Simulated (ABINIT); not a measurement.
CsSnBr3 (Pm-3m), treated twice.

Symmetry: Pm-3m, No. 221, cubic system. The conventional cell has a = 5.839 Å, b = 5.839 Å, c = 5.839 Å, α = 90.00°, β = 90.00°, γ = 90.00°. Nearest to Cs lie 12 Br at 4.13 Å. Nearest to Sn lie 6 Br at 2.92 Å. Nearest to Br lie 2 Sn at 2.92 Å and 4 Cs at 4.13 Å. Farther neighbours and most contacts between anions are not listed.

```xyz
5
Lattice="5.8390 0.0000 0.0000 0.0000 5.8390 0.0000 0.0000 0.0000 5.8390" Properties=species:S:1:pos:R:3 pbc="T T T"
Cs    0.0000    0.0000    0.0000
Sn    2.9195    2.9195    2.9195
Br    2.9195    0.0000    2.9195
Br    2.9195    2.9195    0.0000
Br    0.0000    2.9195    2.9195
```

The cell and positions are those that the Materials Project relaxed with its own functionals (PBE, PBE+U or r2SCAN), kept fixed. Spin-orbit coupling is left out unless a run names it.

The first (ABINIT, G0W0 on PBE, norm-conserving files, 2×2×2 mesh, 191 bands, screening to 108.8 eV, Godby-Needs plasmon pole) moved the gap on the mesh from 0.50 eV to 1.70 eV.

Q: What gap does the second give (ABINIT, QSGW on PBE, norm-conserving files, 2×2×2 mesh, 191 bands, screening to 108.8 eV, Godby-Needs plasmon pole, carried to self-consistency)?

2.08 eV, that is +0.37 eV from the first. Updating levels and orbitals weakens the screening, and without vertex terms the gap overshoots.

The 2×2×2 mesh is coarse for this cell, which bears on the long-range parts of exchange and screening.

This is the ideal cubic cell; many perovskites, halides above all, are cubic only on average, and local tilts or off-centring can widen the gap.

Wall times in the study that this comes from, which may hold more runs than are used here (ABINIT, PBE, CsSnBr3, 5 atoms, cutoff 38 Ha), all on 8 MPI ranks of Intel Xeon 6975P-C (Granite Rapids), shared host:

| run | k-mesh | bands | screening cutoff | frequencies | runs | wall time |
| --- | --- | --- | --- | --- | --- | --- |
| SCF | 4×4×4 | – | – | – | 1 | 69 s |
| states at fixed density | 2×2×2 | 209 | – | – | 1 | 2.6 min |
| screening | 2×2×2 | 191 | 4 Ha | plasmon pole | 1 | 76 s |
| G0W0 self-energy | 2×2×2 | 191 | 4 Ha | plasmon pole | 1 | 18 s |
| QSGW self-energy, one cycle | 2×2×2 | 191 | 4 Ha | plasmon pole | 8 | 2.7 to 3.6 min each |
| screening, one cycle | 2×2×2 | 191 | 4 Ha | plasmon pole | 14 | 20 to 74 s each |

Each time is that of one step. Some steps read the files of earlier runs, which need not all be listed here.

[Paths, hosts, dates, memory and timing lines, banners, echoed tables and standing remarks are left out of the program output.]

[Logs are printed without paths, hosts, clocks, repeated set-up lines and the standing remarks that a program may print on its own settings, such as how far it seeks lower states.]

[Runs of the session that timed out or met a known fault of the program may be left out.]

[Hosts, paths, dates, database ids (printed as entryN), source tags and the programs' standing remarks are cut or masked in the printed files.]

[G0W0 gaps are taken among the corrected bands and points alone; a level outside them can change the order at an edge.]

[Where the unnamed code stands beside ABINIT at settings called matched, ABINIT's density can come from a denser mesh and the files from another edition; pairs whose starting gaps differed by over 0.03 eV were left out, so agreement reads better than it is.]
